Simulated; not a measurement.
**Si_i (4-fold void) in Si3N4 (P6_3/m), charge +4**

One charge state (+4) of a self-interstitial in Si3N4 (P6_3/m), run in a cell of 126 host atoms with 1 Si put in.

Program: an electronic-structure code. Level of theory: plane-wave PAW DFT, PBEsol; relaxation and single points of a defect supercell at fixed charge in a uniform background. Results are calculated unless marked as measured.

Report form: the programs' logs are mostly left out.

## Step 1: The starting structure

The cell holds 127 atoms: 55 Si and 72 N. Cell: a = 13.206 Å, b = 13.206 Å, c = 8.731 Å, α = 90.0°, β = 90.0°, γ = 120.0°. It derives from Si3N4 (space group P6_3/m). Nearest the centre at fractional (0.354, 0.639, 0.218): Si127 at 0.00 Å, N25 at 2.21 Å, Si2 at 2.21 Å, N29 at 2.21 Å, N35 at 2.21 Å, N71 at 2.54 Å, Si5 at 2.58 Å, Si11 at 2.85 Å. The cell carries charge +4.

Screening for the image-charge correction: ε∞ = (4.29, 4.29, 4.37), ε0 = (8.29, 8.29, 8.25), from a response run on this crystal (DFPT, PBEsol) at that run's own cell.

The cell's shortest repeat is 8.7 Å.

## Step 2: Geometry, PBEsol

Each atom starts 0.05 Å or so off its site in a random direction. Forces are taken at one point at (¼, ¼, ¼). The cell holds 4 electrons fewer than the neutral one, with a uniform background that keeps it neutral on the whole.

qp4.relax/input.yaml reads:

```yaml
crystal:
  lattice:
    - [11.43668588, 6.60297367, 0.0]
    - [-11.43668588, 6.60297367, 0.0]
    - [0.0, 0.0, 8.73076733]
  atoms:
    - { symbol: Si, position: [0.01950046, 0.80655545, 0.25] }
    - { symbol: Si, position: [0.3528338, 0.47322211, 0.25] }
    - { symbol: Si, position: [0.68616713, 0.13988878, 0.25] }
    - { symbol: Si, position: [0.21294502, 0.01950046, 0.08333333] }
    - { symbol: Si, position: [0.54627835, 0.68616713, 0.08333333] }
    - { symbol: Si, position: [0.87961168, 0.3528338, 0.08333333] }
    - { symbol: Si, position: [0.13988878, 0.45372165, 0.08333333] }
    - { symbol: Si, position: [0.47322211, 0.12038832, 0.08333333] }
    - { symbol: Si, position: [0.80655545, 0.78705498, 0.08333333] }
    - { symbol: Si, position: [0.19344455, 0.21294502, 0.25] }
    - { symbol: Si, position: [0.52677789, 0.87961168, 0.25] }
    - { symbol: Si, position: [0.86011122, 0.54627835, 0.25] }
    - { symbol: Si, position: [0.12038832, 0.6471662, 0.25] }
    - { symbol: Si, position: [0.45372165, 0.31383287, 0.25] }
    - { symbol: Si, position: [0.78705498, 0.98049954, 0.25] }
    - { symbol: Si, position: [0.31383287, 0.86011122, 0.08333333] }
    - { symbol: Si, position: [0.6471662, 0.52677789, 0.08333333] }
    - { symbol: Si, position: [0.98049954, 0.19344455, 0.08333333] }
    - { symbol: "N", position: [0.0, 0.66666667, 0.25] }
    - { symbol: "N", position: [0.33333333, 0.33333333, 0.25] }
    - { symbol: "N", position: [0.66666667, 0.0, 0.25] }
    - { symbol: "N", position: [0.0, 0.33333333, 0.08333333] }
    - { symbol: "N", position: [0.33333333, 0.0, 0.08333333] }
    - { symbol: "N", position: [0.66666667, 0.66666667, 0.08333333] }
    - { symbol: "N", position: [0.21345843, 0.45653274, 0.25] }
    - { symbol: "N", position: [0.54679176, 0.12319941, 0.25] }
    - { symbol: "N", position: [0.8801251, 0.78986608, 0.25] }
    - { symbol: "N", position: [0.09025902, 0.8801251, 0.08333333] }
    - { symbol: "N", position: [0.42359235, 0.54679176, 0.08333333] }
    - { symbol: "N", position: [0.75692569, 0.21345843, 0.08333333] }
    - { symbol: "N", position: [0.12319941, 0.57640765, 0.08333333] }
    - { symbol: "N", position: [0.45653274, 0.24307431, 0.08333333] }
    - { symbol: "N", position: [0.78986608, 0.90974098, 0.08333333] }
    - { symbol: "N", position: [0.21013392, 0.09025902, 0.25] }
    - { symbol: "N", position: [0.54346726, 0.75692569, 0.25] }
    - { symbol: "N", position: [0.87680059, 0.42359235, 0.25] }
    - { symbol: "N", position: [0.1198749, 0.21013392, 0.08333333] }
    - { symbol: "N", position: [0.45320824, 0.87680059, 0.08333333] }
    - { symbol: "N", position: [0.78654157, 0.54346726, 0.08333333] }
    - { symbol: "N", position: [0.24307431, 0.78654157, 0.25] }
    - { symbol: "N", position: [0.57640765, 0.45320824, 0.25] }
    - { symbol: "N", position: [0.90974098, 0.1198749, 0.25] }
    - { symbol: Si, position: [0.01950046, 0.80655545, 0.58333333] }
    - { symbol: Si, position: [0.3528338, 0.47322211, 0.58333333] }
    - { symbol: Si, position: [0.68616713, 0.13988878, 0.58333333] }
    - { symbol: Si, position: [0.21294502, 0.01950046, 0.41666667] }
    - { symbol: Si, position: [0.54627835, 0.68616713, 0.41666667] }
    - { symbol: Si, position: [0.87961168, 0.3528338, 0.41666667] }
    - { symbol: Si, position: [0.13988878, 0.45372165, 0.41666667] }
    - { symbol: Si, position: [0.47322211, 0.12038832, 0.41666667] }
    - { symbol: Si, position: [0.80655545, 0.78705498, 0.41666667] }
    - { symbol: Si, position: [0.19344455, 0.21294502, 0.58333333] }
    - { symbol: Si, position: [0.52677789, 0.87961168, 0.58333333] }
    - { symbol: Si, position: [0.86011122, 0.54627835, 0.58333333] }
    - { symbol: Si, position: [0.12038832, 0.6471662, 0.58333333] }
    - { symbol: Si, position: [0.45372165, 0.31383287, 0.58333333] }
    - { symbol: Si, position: [0.78705498, 0.98049954, 0.58333333] }
    - { symbol: Si, position: [0.31383287, 0.86011122, 0.41666667] }
    - { symbol: Si, position: [0.6471662, 0.52677789, 0.41666667] }
    - { symbol: Si, position: [0.98049954, 0.19344455, 0.41666667] }
    - { symbol: "N", position: [0.0, 0.66666667, 0.58333333] }
    - { symbol: "N", position: [0.33333333, 0.33333333, 0.58333333] }
    - { symbol: "N", position: [0.66666667, 0.0, 0.58333333] }
    - { symbol: "N", position: [0.0, 0.33333333, 0.41666667] }
    - { symbol: "N", position: [0.33333333, 0.0, 0.41666667] }
    - { symbol: "N", position: [0.66666667, 0.66666667, 0.41666667] }
    - { symbol: "N", position: [0.21345843, 0.45653274, 0.58333333] }
    - { symbol: "N", position: [0.54679176, 0.12319941, 0.58333333] }
    - { symbol: "N", position: [0.8801251, 0.78986608, 0.58333333] }
    - { symbol: "N", position: [0.09025902, 0.8801251, 0.41666667] }
    - { symbol: "N", position: [0.42359235, 0.54679176, 0.41666667] }
    - { symbol: "N", position: [0.75692569, 0.21345843, 0.41666667] }
    - { symbol: "N", position: [0.12319941, 0.57640765, 0.41666667] }
    - { symbol: "N", position: [0.45653274, 0.24307431, 0.41666667] }
    - { symbol: "N", position: [0.78986608, 0.90974098, 0.41666667] }
    - { symbol: "N", position: [0.21013392, 0.09025902, 0.58333333] }
    - { symbol: "N", position: [0.54346726, 0.75692569, 0.58333333] }
    - { symbol: "N", position: [0.87680059, 0.42359235, 0.58333333] }
    - { symbol: "N", position: [0.1198749, 0.21013392, 0.41666667] }
    - { symbol: "N", position: [0.45320824, 0.87680059, 0.41666667] }
    - { symbol: "N", position: [0.78654157, 0.54346726, 0.41666667] }
    - { symbol: "N", position: [0.24307431, 0.78654157, 0.58333333] }
    - { symbol: "N", position: [0.57640765, 0.45320824, 0.58333333] }
    - { symbol: "N", position: [0.90974098, 0.1198749, 0.58333333] }
    - { symbol: Si, position: [0.01950046, 0.80655545, 0.91666667] }
    - { symbol: Si, position: [0.3528338, 0.47322211, 0.91666667] }
    - { symbol: Si, position: [0.68616713, 0.13988878, 0.91666667] }
    - { symbol: Si, position: [0.21294502, 0.01950046, 0.75] }
    - { symbol: Si, position: [0.54627835, 0.68616713, 0.75] }
    - { symbol: Si, position: [0.87961168, 0.3528338, 0.75] }
    - { symbol: Si, position: [0.13988878, 0.45372165, 0.75] }
    - { symbol: Si, position: [0.47322211, 0.12038832, 0.75] }
    - { symbol: Si, position: [0.80655545, 0.78705498, 0.75] }
    - { symbol: Si, position: [0.19344455, 0.21294502, 0.91666667] }
    - { symbol: Si, position: [0.52677789, 0.87961168, 0.91666667] }
    - { symbol: Si, position: [0.86011122, 0.54627835, 0.91666667] }
    - { symbol: Si, position: [0.12038832, 0.6471662, 0.91666667] }
    - { symbol: Si, position: [0.45372165, 0.31383287, 0.91666667] }
    - { symbol: Si, position: [0.78705498, 0.98049954, 0.91666667] }
    - { symbol: Si, position: [0.31383287, 0.86011122, 0.75] }
    - { symbol: Si, position: [0.6471662, 0.52677789, 0.75] }
    - { symbol: Si, position: [0.98049954, 0.19344455, 0.75] }
    - { symbol: "N", position: [0.0, 0.66666667, 0.91666667] }
    - { symbol: "N", position: [0.33333333, 0.33333333, 0.91666667] }
    - { symbol: "N", position: [0.66666667, 0.0, 0.91666667] }
    - { symbol: "N", position: [0.0, 0.33333333, 0.75] }
    - { symbol: "N", position: [0.33333333, 0.0, 0.75] }
    - { symbol: "N", position: [0.66666667, 0.66666667, 0.75] }
    - { symbol: "N", position: [0.21345843, 0.45653274, 0.91666667] }
    - { symbol: "N", position: [0.54679176, 0.12319941, 0.91666667] }
    - { symbol: "N", position: [0.8801251, 0.78986608, 0.91666667] }
    - { symbol: "N", position: [0.09025902, 0.8801251, 0.75] }
    - { symbol: "N", position: [0.42359235, 0.54679176, 0.75] }
    - { symbol: "N", position: [0.75692569, 0.21345843, 0.75] }
    - { symbol: "N", position: [0.12319941, 0.57640765, 0.75] }
    - { symbol: "N", position: [0.45653274, 0.24307431, 0.75] }
    - { symbol: "N", position: [0.78986608, 0.90974098, 0.75] }
    - { symbol: "N", position: [0.21013392, 0.09025902, 0.91666667] }
    - { symbol: "N", position: [0.54346726, 0.75692569, 0.91666667] }
    - { symbol: "N", position: [0.87680059, 0.42359235, 0.91666667] }
    - { symbol: "N", position: [0.1198749, 0.21013392, 0.75] }
    - { symbol: "N", position: [0.45320824, 0.87680059, 0.75] }
    - { symbol: "N", position: [0.78654157, 0.54346726, 0.75] }
    - { symbol: "N", position: [0.24307431, 0.78654157, 0.91666667] }
    - { symbol: "N", position: [0.57640765, 0.45320824, 0.91666667] }
    - { symbol: "N", position: [0.90974098, 0.1198749, 0.91666667] }
    - { symbol: Si, position: [0.353657, 0.639349, 0.218405] }
  host:
    repeats: [1, 1, 3]
    atoms:
      - { symbol: Si, position: [0.01950046, 0.80655545, 0.75] }
      - { symbol: Si, position: [0.3528338, 0.47322211, 0.75] }
      # ... 40 more atoms of the perfect host
total_charge: 4
basis:
  ecutwfc: 420
  xc_grid: 2
hamiltonian:
  xc: pbesol
  pseudopotentials: { kind: paw, paw: { folder: soft_1 }, xc_functional: pbe }
kpoints:
  mp_grid: { grid: [1, 1, 1], shift: [0.25, 0.25, 0.25] }
scf:
  occupations: { method: fixed }
  max_iter: 80
output:
  forces: true
  charged_corrections:
    epsilon: [4.29, 4.29, 4.37]
    static_epsilon: [8.29, 8.29, 8.25]
    defect_position: [0.353657, 0.639349, 0.218405]
relax:
  f_tol: 0.02
  max_steps: 80
  random_displacement: { amplitude: 0.05, seed: 1340 }
checkpoint:
  write: "../qp4.relax.run"
  compress: false
  write_wavefunctions: true
  write_every: 100000
```

Launch:

```console
$ dft run input.yaml --threads 8 --pin off --max-ram 15073MiB --backend cpu --events-out ev --progress --plain --runs-dir out
```

The job ended after 57 s (8 threads of Arm Neoverse V2, shared host; peak memory 2.5 GiB).

Residual by cycle:

cycle, log10 residual and a bar from the least value:
```
        1        2.5 ##############################
        8       -0.8 ######
       15       -0.5 ########
       23       -1.2 ###
       30       -0.9 #####
       37       -1.0 ####
       44       -1.2 ###
       51       -1.0 ####
       58       -1.6 
       66       -0.4 #########
       73       -0.3 #########
       80       -0.3 #########
```

The run stopped without converging, so none of its numbers is a property of the system.

After 80 cycles the residual stands at 0.45, against 0.45 at cycle 41 and a least value of 0.025. The cap of 80 cycles in the input ended the loop.

The program's message: “Error: did not converge after 80 iterations: dr2 = 4.54e-1 (threshold 1.00e-5), under the density mixer `msr1`, which `scf.mixing.algorithm: auto` chose by the deck's other keys (type `scf.mixing.algo …”

## Step 3: Geometry

Run again with a Fermi–Dirac width of 0.01 eV in place of fixed occupations.

qp4.relax_smeared/input.yaml, as its differences from qp4.relax/input.yaml of step 2:

```diff
@@ -149,3 +149,3 @@
 scf:
-  occupations: { method: fixed }
+  occupations: { method: fermi_dirac, width: 0.01 }
   max_iter: 80
@@ -162,3 +162,3 @@
 checkpoint:
-  write: "../qp4.relax.run"
+  write: "../qp4.relax_smeared.run"
   compress: false
```

Wall time 4 min (8 threads); peak memory 3.1 GiB.

The steps of the relaxation:

```
step  energy less that of the first step (eV)  largest force component (eV/Å)
   1                                   0.0000                          5.4979
   2                                  -4.3171                          2.8055
   3                                  -6.6682                          0.4220
   4                                  -6.6223                          0.8641
   5                                  -6.7882                          0.1866
   6                                  -6.8561                          0.1615
   7                                  -6.8956                          0.6305
   8                                  -6.9178                          0.5697
   9                                  -6.9131                          0.5082
  10                                  -7.0005                          0.2099
  11                                  -6.9976                          0.2492
  12                                  -7.0177                          0.0689
  13                                  -7.0206                          0.0076
  14                                  -7.0206                          0.0076
```

Relaxation steps 4, 9, 11 were tried and not accepted.

The atoms that moved most (Å, from the sites as typed, ahead of the random displacement, the mean shift of all atoms taken out):

```
 atom      dx      dy      dz  length
Si127  -0.533   0.045  -0.447   0.697
  N40   0.328  -0.018   0.001   0.328
  N38   0.152  -0.290   0.006   0.328
  N25  -0.144   0.293   0.001   0.327
  N31   0.181   0.271   0.006   0.326
  N35  -0.174  -0.275   0.001   0.326
  N29  -0.321   0.018   0.006   0.322
  Si2   0.084   0.023   0.051   0.101
```

The largest force component ends at 0.0076 eV/Å, within the tolerance of 0.02 eV/Å. The energy fell by 7.02 eV, counted from the randomly displaced start.

Neighbours of Si127 at the end:

```
atom  distance (Å)
 N25         2.201
 N29         2.201
 N35         2.202
 N38         2.213
 N31         2.214
 N40         2.217
 Si2         2.855
 Si5         2.856
 Si7         2.859
Si11         2.861
Si13         2.865
Si16         2.867
```

## Step 4: Single point on the relaxed structure

The relaxed structure is kept and the sampling changed to a 2×2×2 shifted mesh. This run also reports how far each state near the gap is spread.

The sampling is now a 2×2×2 shifted mesh.

qp4.point/input.yaml reads:

```yaml
crystal:
  checkpoint: "../qp4.relax_smeared.run"
  host: checkpoint
total_charge: 4
basis:
  ecutwfc: 420
  xc_grid: 2
hamiltonian:
  xc: pbesol
  pseudopotentials: { kind: paw, paw: { folder: soft_1 }, xc_functional: pbe }
kpoints:
  mp_grid: { grid: [2, 2, 2], shift: [0.5, 0.5, 0.5] }
scf:
  occupations: { method: fermi_dirac, width: 0.01 }
  max_iter: 80
output:
  forces: true
  eigenvalues: true
  charged_corrections:
    epsilon: [4.29, 4.29, 4.37]
    static_epsilon: [8.29, 8.29, 8.25]
    defect_position: [0.353657, 0.639349, 0.218405]
  eigenstates: { localisation: true }
  populations: true
checkpoint:
  read: "../qp4.relax_smeared.run"
  write: "../qp4.point.run"
  compress: false
  write_wavefunctions: false
  write_every: 100000
```

It took 1.8 min on 8 threads; peak memory 9 GiB.

Under PBEsol at a 2×2×2 shifted mesh the largest force component on this structure is 0.01 eV/Å.

From eigenstates.tsv, first k-point; energies on the run's zero. The participation number counts the atoms that a state is spread over, of 127; bands count from 0.

```
spin  band  energy (eV)  occupation  participation  largest share on  share
both   282        7.782        2.00           56.5               N62   0.04
both   283        7.842        2.00           46.5               N61   0.04
both   284        7.948        2.00           34.1              N105   0.06
both   285        7.957        2.00           32.9               N61   0.06
both   286        7.983        2.00           50.1               N63   0.05
both   287        8.094        2.00           59.2              N117   0.03
both   288        8.669        0.00            7.4             Si127   0.30
both   289       10.530        0.00            4.4             Si127   0.46
both   290       12.403        0.00           20.1             Si127   0.18
both   291       12.423        0.00           17.2             Si127   0.20
both   292       12.640        0.00           48.0               Si5   0.05
```

Under PBEsol at the first k-point of a 2×2×2 shifted mesh, the highest filled state is spread over 59 of 127 atoms, and the lowest empty one, 0.58 eV above it, is spread over 7 of 127 atoms.

Valence electrons by atom (Löwdin), nearest atoms first, with the excess over far atoms of the same element, which can also hold differences between inequivalent host sites (the log counts sites from 0):

```
 atom  distance from the centre (Å)  electrons  excess
Si127                          0.70      2.889   0.264
  N25                          1.89      5.770  -0.118
  N35                          1.89      5.770  -0.118
  N29                          1.94      5.770  -0.117
  Si2                          2.27      2.660   0.035
  N71                          2.59      5.887   0.000
  N40                          2.64      5.771  -0.117
  Si5                          2.67      2.659   0.035
```

## Step 5: Results

- charge: +4
- total moment: none, the run has no spin polarisation
- energy gained in the first finished relaxation of this state as set up: 7.02 eV, from the start as set up
- largest displacement from the places given at the start: 0.70 Å
- neighbours of Si127: N 2.20, N 2.20, N 2.20, N 2.21, N 2.21, N 2.22 Å
- highest filled state at the first k-point: spread over 59 of 127 atoms
- lowest empty state at the first k-point: 0.58 eV above it, spread over 7 of 127 atoms

In words: At charge +4 the cell relaxes by 7.02 eV from its start (a figure that depends in part on that start) in its first finished relaxation; after the last one (PBEsol) atoms stand up to 0.70 Å from the places given at the start; at the first k-point the highest filled state is spread over 59 of 127 atoms and the lowest empty one lies 0.58 eV above it. The energy fell by 7.021 eV from the randomly displaced start; against the sites as typed, Si127 ends farthest off, by 0.70 Å, once the mean shift is taken out. Si127 ends 0.70 Å from where it was put, so the defect's name tells the start alone. Fixed occupations did not converge here, and a width of 0.01 eV did. Keep in mind: the images are only 8.7 Å apart; PBEsol makes the gap too small and tends to spread out bound carriers.

[Logs are printed without paths, hosts, clocks, repeated set-up lines and the standing remarks that a program may print on its own settings, such as how far it seeks lower states.]

[Hosts, paths, dates, database ids (printed as entryN), source tags and the programs' standing remarks are cut or masked in the printed files.]

[A defect's name tells the site on which it was built; relaxed atoms can leave that site.]

[For some hosts the program warned that the k-mesh of the response run may be too coarse for force constants and the static dielectric constant; such warnings are not shown here.]
